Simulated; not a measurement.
# Magnetic state of MnSiNi from several starts

Does MnSiNi prefer parallel or opposed moments?

Method: PBEsol; plane-wave spin-polarised DFT, collinear, default PAW files, self-consistent single point.

Report form: the programs' logs are mostly left out.

## (1) Set-up

Symmetry: Pnma, No. 62, orthorhombic system. Conventional cell: a = 5.931 Å, b = 3.536 Å, c = 6.849 Å, α = 90.00°, β = 90.00°, γ = 90.00°. Nearest to Mn lie 5 Si at 2.48 to 2.55 Å and 5 Ni at 2.74 Å. Nearest to Si lie 4 Ni at 2.25 to 2.30 Å and 5 Mn at 2.48 to 2.55 Å. Nearest to Ni lie 4 Si at 2.25 to 2.30 Å and 2 Ni at 2.57 Å and 5 Mn at 2.74 Å. Farther neighbours are not listed.

Structure file:

```cif
data_structure
_symmetry_space_group_name_H-M 'Pnma'
_symmetry_Int_Tables_number 62
_cell_length_a 5.9314
_cell_length_b 3.5356
_cell_length_c 6.8491
_cell_angle_alpha 90.000
_cell_angle_beta 90.000
_cell_angle_gamma 90.000
_cell_volume 143.63
loop_
_atom_site_label
_atom_site_type_symbol
_atom_site_symmetry_multiplicity
_atom_site_Wyckoff_symbol
_atom_site_fract_x
_atom_site_fract_y
_atom_site_fract_z
_atom_site_occupancy
Mn1 Mn 4 c 0.47091 0.75000 0.32821 1
Si1 Si 4 c 0.26262 0.25000 0.12876 1
Ni1 Ni 4 c 0.64157 0.25000 0.06015 1
```

## (2) Start 1: ferro ++++++++

The first start has every moment pointing the same way.

The input, input.yaml:

```yaml
crystal:
  lattice:
    - [5.9313922003, 0.0, 0.0]
    - [0.0, 3.53560096, 0.0]
    - [0.0, 0.0, 6.8490827704]
  atoms:
    - { symbol: Mn, position: [0.47091221, 0.75, 0.32820912], spin: 3.5 }
    - { symbol: Mn, position: [0.02908779, 0.25, 0.82820912], spin: 3.5 }
    - { symbol: Mn, position: [0.97091221, 0.75, 0.17179088], spin: 3.5 }
    - { symbol: Mn, position: [0.52908779, 0.25, 0.67179088], spin: 3.5 }
    - { symbol: Si, position: [0.26262302, 0.25, 0.12875578] }
    - { symbol: Si, position: [0.76262302, 0.25, 0.37124422] }
    - { symbol: Si, position: [0.73737698, 0.75, 0.87124422] }
    - { symbol: Si, position: [0.23737698, 0.75, 0.62875578] }
    - { symbol: Ni, position: [0.64157135, 0.25, 0.06014557], spin: 1.0 }
    - { symbol: Ni, position: [0.14157135, 0.25, 0.43985443], spin: 1.0 }
    - { symbol: Ni, position: [0.85842865, 0.75, 0.56014557], spin: 1.0 }
    - { symbol: Ni, position: [0.35842865, 0.75, 0.93985443], spin: 1.0 }
magnetization:
  spin_polarized: true
kpoints:
  mp_grid: { grid: [6, 10, 6] }
hamiltonian:
  xc: pbesol
scf:
  occupations: { method: fermi_dirac, width: 0.15 }
  lower_state_search: "off"
checkpoint:
  write: ground.run
  compress: false
  write_wavefunctions: false
  write_every: 100000
```

Run with:

```console
$ dft run input.yaml --threads 8 --pin off --max-ram 16384MiB --backend cpu --events-out ev --progress --plain --runs-dir out
```

Run time: 61 s. Hardware: 8 threads of Arm Neoverse N1, shared host; peak memory 2.1 GiB.

Site moment by atom:

```
atom  site moment (μB)
 Mn1              2.62
 Mn2              2.62
 Mn3              2.62
 Mn4              2.62
 Si5             -0.07
 Si6             -0.07
 Si7             -0.07
 Si8             -0.07
 Ni9              0.18
Ni10              0.18
Ni11              0.18
Ni12              0.18
```

The run ends ferromagnetic, with moments up to 2.62 μB.

## (3) Run 2 (antiferro +−+−++−−)

Now an order with opposed moments, at the same cutoff and smearing.

input.yaml, the sections that differ from step 2:

```yaml
crystal:
  lattice:
    - [5.9313922003, 0.0, 0.0]
    - [0.0, 3.53560096, 0.0]
    - [0.0, 0.0, 6.8490827704]
  atoms:
    - { symbol: Mn, position: [0.47091221, 0.75, 0.32820912], spin: 3.5 }
    - { symbol: Mn, position: [0.02908779, 0.25, 0.82820912], spin: -3.5 }
    - { symbol: Mn, position: [0.97091221, 0.75, 0.17179088], spin: 3.5 }
    - { symbol: Mn, position: [0.52908779, 0.25, 0.67179088], spin: -3.5 }
    - { symbol: Si, position: [0.26262302, 0.25, 0.12875578] }
    - { symbol: Si, position: [0.76262302, 0.25, 0.37124422] }
    - { symbol: Si, position: [0.73737698, 0.75, 0.87124422] }
    - { symbol: Si, position: [0.23737698, 0.75, 0.62875578] }
    - { symbol: Ni, position: [0.64157135, 0.25, 0.06014557], spin: 1.0 }
    - { symbol: Ni, position: [0.14157135, 0.25, 0.43985443], spin: 1.0 }
    - { symbol: Ni, position: [0.85842865, 0.75, 0.56014557], spin: -1.0 }
    - { symbol: Ni, position: [0.35842865, 0.75, 0.93985443], spin: -1.0 }
# magnetization, kpoints, hamiltonian, scf, checkpoint: as in step 2
```

It took 2.5 min on 8 threads; peak memory 2.3 GiB; 19 min of CPU time.

Site moment by atom:

```
atom  site moment (μB)
 Mn1              2.55
 Mn2             -2.55
 Mn3              2.55
 Mn4             -2.55
 Si5             -0.03
 Si6             -0.03
 Si7              0.03
 Si8              0.03
 Ni9              0.08
Ni10              0.08
Ni11             -0.08
Ni12             -0.08
```

The run ends antiferromagnetic, with moments up to 2.55 μB; some typed moments fell under 0.15 μB, 59.6 meV an atom above the first run in free energy.

## (4) Order 3, typed as antiferro q=(1/2,0,1/2) +−+−−++−−+−++−+−

Wavevectors q are in fractions of the reciprocal vectors of the first cell as typed.

This order needs a doubled cell of 24 atoms.

The input, input.yaml:

```yaml
crystal:
  lattice:
    - [11.8627844006, 0.0, 0.0]
    - [0.0, 3.53560096, 0.0]
    - [5.9313922003, 0.0, 6.8490827704]
  atoms:
    - { symbol: Mn, position: [0.071351545, 0.75, 0.32820912], spin: 3.5 }
    - { symbol: Mn, position: [0.571351545, 0.75, 0.32820912], spin: -3.5 }
    - { symbol: Mn, position: [0.600439335, 0.25, 0.82820912], spin: 3.5 }
    - { symbol: Mn, position: [0.100439335, 0.25, 0.82820912], spin: -3.5 }
    - { symbol: Mn, position: [0.399560665, 0.75, 0.17179088], spin: -3.5 }
    - { symbol: Mn, position: [0.899560665, 0.75, 0.17179088], spin: 3.5 }
    - { symbol: Mn, position: [0.928648455, 0.25, 0.67179088], spin: 3.5 }
    - { symbol: Mn, position: [0.428648455, 0.25, 0.67179088], spin: -3.5 }
    - { symbol: Si, position: [0.06693362, 0.25, 0.12875578] }
    - { symbol: Si, position: [0.56693362, 0.25, 0.12875578] }
    - { symbol: Si, position: [0.1956894, 0.25, 0.37124422] }
    - { symbol: Si, position: [0.6956894, 0.25, 0.37124422] }
    - { symbol: Si, position: [0.93306638, 0.75, 0.87124422] }
    - { symbol: Si, position: [0.43306638, 0.75, 0.87124422] }
    - { symbol: Si, position: [0.8043106, 0.75, 0.62875578] }
    - { symbol: Si, position: [0.3043106, 0.75, 0.62875578] }
    - { symbol: Ni, position: [0.29071289, 0.25, 0.06014557], spin: -1.0 }
    - { symbol: Ni, position: [0.79071289, 0.25, 0.06014557], spin: 1.0 }
    - { symbol: Ni, position: [0.85085846, 0.25, 0.43985443], spin: -1.0 }
    - { symbol: Ni, position: [0.35085846, 0.25, 0.43985443], spin: 1.0 }
    - { symbol: Ni, position: [0.14914154, 0.75, 0.56014557], spin: 1.0 }
    - { symbol: Ni, position: [0.64914154, 0.75, 0.56014557], spin: -1.0 }
    - { symbol: Ni, position: [0.70928711, 0.75, 0.93985443], spin: 1.0 }
    - { symbol: Ni, position: [0.20928711, 0.75, 0.93985443], spin: -1.0 }
magnetization:
  spin_polarized: true
kpoints:
  mp_grid: { grid: [3, 10, 6] }
hamiltonian:
  xc: pbesol
scf:
  occupations: { method: fermi_dirac, width: 0.15 }
  lower_state_search: "off"
checkpoint:
  write: ground.run
  compress: false
  write_wavefunctions: false
  write_every: 100000
```

Wall time 4.4 min (8 threads); peak memory 5.3 GiB.

Site moment by atom:

```
atom  site moment (μB)
 Mn1              2.65
 Mn2             -2.65
 Mn3              2.58
 Mn4             -2.58
 Mn5             -2.43
 Mn6              2.43
 Mn7              2.63
 Mn8             -2.63
 Si9             -0.04
Si10              0.04
Si11             -0.01
Si12              0.01
Si13             -0.01
Si14              0.01
Si15             -0.07
Si16              0.07
Ni17             -0.02
Ni18              0.02
Ni19              0.18
Ni20             -0.18
Ni21             -0.01
Ni22              0.01
Ni23              0.12
Ni24             -0.12
```

The run ends antiferromagnetic, with moments up to 2.65 μB; some typed moments turned over, 33.7 meV an atom above the first run in free energy.

## (5) Start 4: antiferro q=(0,1/2,1/2) +−+−−++−+−−+−+−+

The density is converged from the given moments; the state reached depends on that start.

This order needs a doubled cell of 24 atoms.

This run holds the same structure in another cell (a 11.863 → 5.931 Å, b 3.536 → 7.071 Å, c 9.060 → 7.708 Å, α 90.0 → 62.7°, β 49.1 → 90.0°).

The input, input.yaml:

```yaml
crystal:
  lattice:
    - [5.9313922003, 0.0, 0.0]
    - [0.0, 7.07120192, 0.0]
    - [0.0, 3.53560096, 6.8490827704]
  atoms:
    - { symbol: Mn, position: [0.47091221, 0.21089544, 0.32820912], spin: 3.5 }
    - { symbol: Mn, position: [0.47091221, 0.71089544, 0.32820912], spin: -3.5 }
    - { symbol: Mn, position: [0.02908779, 0.71089544, 0.82820912], spin: 3.5 }
    - { symbol: Mn, position: [0.02908779, 0.21089544, 0.82820912], spin: -3.5 }
    - { symbol: Mn, position: [0.97091221, 0.28910456, 0.17179088], spin: -3.5 }
    - { symbol: Mn, position: [0.97091221, 0.78910456, 0.17179088], spin: 3.5 }
    - { symbol: Mn, position: [0.52908779, 0.78910456, 0.67179088], spin: 3.5 }
    - { symbol: Mn, position: [0.52908779, 0.28910456, 0.67179088], spin: -3.5 }
    - { symbol: Si, position: [0.26262302, 0.06062211, 0.12875578] }
    - { symbol: Si, position: [0.26262302, 0.56062211, 0.12875578] }
    - { symbol: Si, position: [0.76262302, 0.93937789, 0.37124422] }
    - { symbol: Si, position: [0.76262302, 0.43937789, 0.37124422] }
    - { symbol: Si, position: [0.73737698, 0.93937789, 0.87124422] }
    - { symbol: Si, position: [0.73737698, 0.43937789, 0.87124422] }
    - { symbol: Si, position: [0.23737698, 0.06062211, 0.62875578] }
    - { symbol: Si, position: [0.23737698, 0.56062211, 0.62875578] }
    - { symbol: Ni, position: [0.64157135, 0.094927215, 0.06014557], spin: 1.0 }
    - { symbol: Ni, position: [0.64157135, 0.594927215, 0.06014557], spin: -1.0 }
    - { symbol: Ni, position: [0.14157135, 0.905072785, 0.43985443], spin: -1.0 }
    - { symbol: Ni, position: [0.14157135, 0.405072785, 0.43985443], spin: 1.0 }
    - { symbol: Ni, position: [0.85842865, 0.094927215, 0.56014557], spin: -1.0 }
    - { symbol: Ni, position: [0.85842865, 0.594927215, 0.56014557], spin: 1.0 }
    - { symbol: Ni, position: [0.35842865, 0.905072785, 0.93985443], spin: -1.0 }
    - { symbol: Ni, position: [0.35842865, 0.405072785, 0.93985443], spin: 1.0 }
magnetization:
  spin_polarized: true
kpoints:
  mp_grid: { grid: [6, 6, 6] }
hamiltonian:
  xc: pbesol
scf:
  occupations: { method: fermi_dirac, width: 0.15 }
  lower_state_search: "off"
checkpoint:
  write: ground.run
  compress: false
  write_wavefunctions: false
  write_every: 100000
```

Elapsed: 4.3 min, on 8 threads; peak memory 5.7 GiB; 34 min of CPU time.

The run ends antiferromagnetic, with moments up to 2.64 μB; some typed moments fell under 0.15 μB, 47.8 meV an atom above the first run in free energy.

## (6) Start 5: antiferro q=(1/2,1/2,1/2) +−+−+−+−+−+−+−+−

This order needs a doubled cell of 24 atoms.

This run holds the same structure in another cell (a 5.931 → 11.863 Å, b 7.071 → 6.905 Å, c 7.708 → 9.060 Å, α 62.7 → 55.8°, β 90.0 → 49.1°, γ 90.0 → 30.8°).

The input, input.yaml:

```yaml
crystal:
  lattice:
    - [11.8627844006, 0.0, 0.0]
    - [5.9313922003, 3.53560096, 0.0]
    - [5.9313922003, 0.0, 6.8490827704]
  atoms:
    - { symbol: Mn, position: [0.696351545, 0.75, 0.32820912], spin: 3.5 }
    - { symbol: Mn, position: [0.196351545, 0.75, 0.32820912], spin: -3.5 }
    - { symbol: Mn, position: [0.475439335, 0.25, 0.82820912], spin: 3.5 }
    - { symbol: Mn, position: [0.975439335, 0.25, 0.82820912], spin: -3.5 }
    - { symbol: Mn, position: [0.024560665, 0.75, 0.17179088], spin: 3.5 }
    - { symbol: Mn, position: [0.524560665, 0.75, 0.17179088], spin: -3.5 }
    - { symbol: Mn, position: [0.803648455, 0.25, 0.67179088], spin: 3.5 }
    - { symbol: Mn, position: [0.303648455, 0.25, 0.67179088], spin: -3.5 }
    - { symbol: Si, position: [0.94193362, 0.25, 0.12875578] }
    - { symbol: Si, position: [0.44193362, 0.25, 0.12875578] }
    - { symbol: Si, position: [0.0706894, 0.25, 0.37124422] }
    - { symbol: Si, position: [0.5706894, 0.25, 0.37124422] }
    - { symbol: Si, position: [0.55806638, 0.75, 0.87124422] }
    - { symbol: Si, position: [0.05806638, 0.75, 0.87124422] }
    - { symbol: Si, position: [0.4293106, 0.75, 0.62875578] }
    - { symbol: Si, position: [0.9293106, 0.75, 0.62875578] }
    - { symbol: Ni, position: [0.16571289, 0.25, 0.06014557], spin: 1.0 }
    - { symbol: Ni, position: [0.66571289, 0.25, 0.06014557], spin: -1.0 }
    - { symbol: Ni, position: [0.72585846, 0.25, 0.43985443], spin: 1.0 }
    - { symbol: Ni, position: [0.22585846, 0.25, 0.43985443], spin: -1.0 }
    - { symbol: Ni, position: [0.77414154, 0.75, 0.56014557], spin: 1.0 }
    - { symbol: Ni, position: [0.27414154, 0.75, 0.56014557], spin: -1.0 }
    - { symbol: Ni, position: [0.33428711, 0.75, 0.93985443], spin: 1.0 }
    - { symbol: Ni, position: [0.83428711, 0.75, 0.93985443], spin: -1.0 }
magnetization:
  spin_polarized: true
kpoints:
  mp_grid: { grid: [7, 10, 6] }
hamiltonian:
  xc: pbesol
scf:
  occupations: { method: fermi_dirac, width: 0.15 }
  lower_state_search: "off"
checkpoint:
  write: ground.run
  compress: false
  write_wavefunctions: false
  write_every: 100000
```

It took 6.9 min on 8 threads; peak memory 11 GiB; 55 min of CPU time.

The run ends antiferromagnetic, with moments up to 2.57 μB; some typed moments fell under 0.15 μB, 51.2 meV an atom above the first run in free energy.

## (7) The states side by side

Lowest of the starts tried; no proof of the ground state; magnetic atoms are those with over 0.25 μB in the lowest state with moments; «order kept» is no where a typed moment turned over or fell under 0.15 μB. Ranking, by row:

```
                               typed order        final state  order kept  energy over the lowest (meV an atom)  energy (meV a magnetic atom)  largest moment (μB)  net moment (μB a cell)  atoms
                            ferro ++++++++      ferromagnetic         yes                                     0                             0                2.624                   10.94     12
  antiferro q=(1/2,0,1/2) +-+--++--+-++-+-  antiferromagnetic          no                                 33.68                           101                2.646                       0     24
  antiferro q=(0,1/2,1/2) +-+--++-+--+-+-+  antiferromagnetic          no                                 47.82                         143.5                2.642                       0     24
antiferro q=(1/2,1/2,1/2) +-+-+-+-+-+-+-+-  antiferromagnetic          no                                 51.22                         153.7                2.573                       0     24
                        antiferro +-+-++--  antiferromagnetic          no                                 59.61                         178.8                2.551                       0     12
```

## (8) Summary of results

```yaml
lowest_state_found: ferromagnetic (typed ferro ++++++++)
largest_site_moment_in_that_state: 2.62 μB
net_moment_a_cell_in_that_state: 10.9 μB
next_state: antiferromagnetic, 101 meV a magnetic atom higher
```

What this shows: Of the runs that finished, the ferromagnetic state from the start «ferro ++++++++» lies lowest, with moments up to 2.62 μB, 101 meV a magnetic atom below the next, an antiferromagnetic state. 4 of 5 starts lost or turned typed moments, so their energies belong to the state reached, not the one typed. These are free energies at a smearing of 0.15 eV; extrapolated to zero width the step to the next state is 127 meV a magnetic atom.

What this leaves open: The k meshes of the cells are not all equivalent, which blurs small differences. Only free energies at a smearing of 0.15 eV are compared; with states at the Fermi level the differences shift at zero width. Only 5 distinct end states were reached, which is no proof of the ground state: further patterns and wavevectors are not in the ranking. The cell is a computed entry of a database, at its computed volume; whether it is the phase that this substance takes at low temperature was not checked, so the results belong to this structure alone. The program's own search for lower states was off in the run that this rests on.

[Logs and program files are shortened in this print: banners, set-up blocks, solver, clock and traceback lines can be left out without a mark of their own.]

[Logs are printed without paths, hosts, clocks, repeated set-up lines and the standing remarks that a program may print on its own settings, such as how far it seeks lower states.]

[Hosts, paths, dates, database ids (printed as entryN), source tags and the programs' standing remarks are cut or masked in the printed files.]

[Where a cell is said to come from a database of computed structures, the database is the Materials Project.]
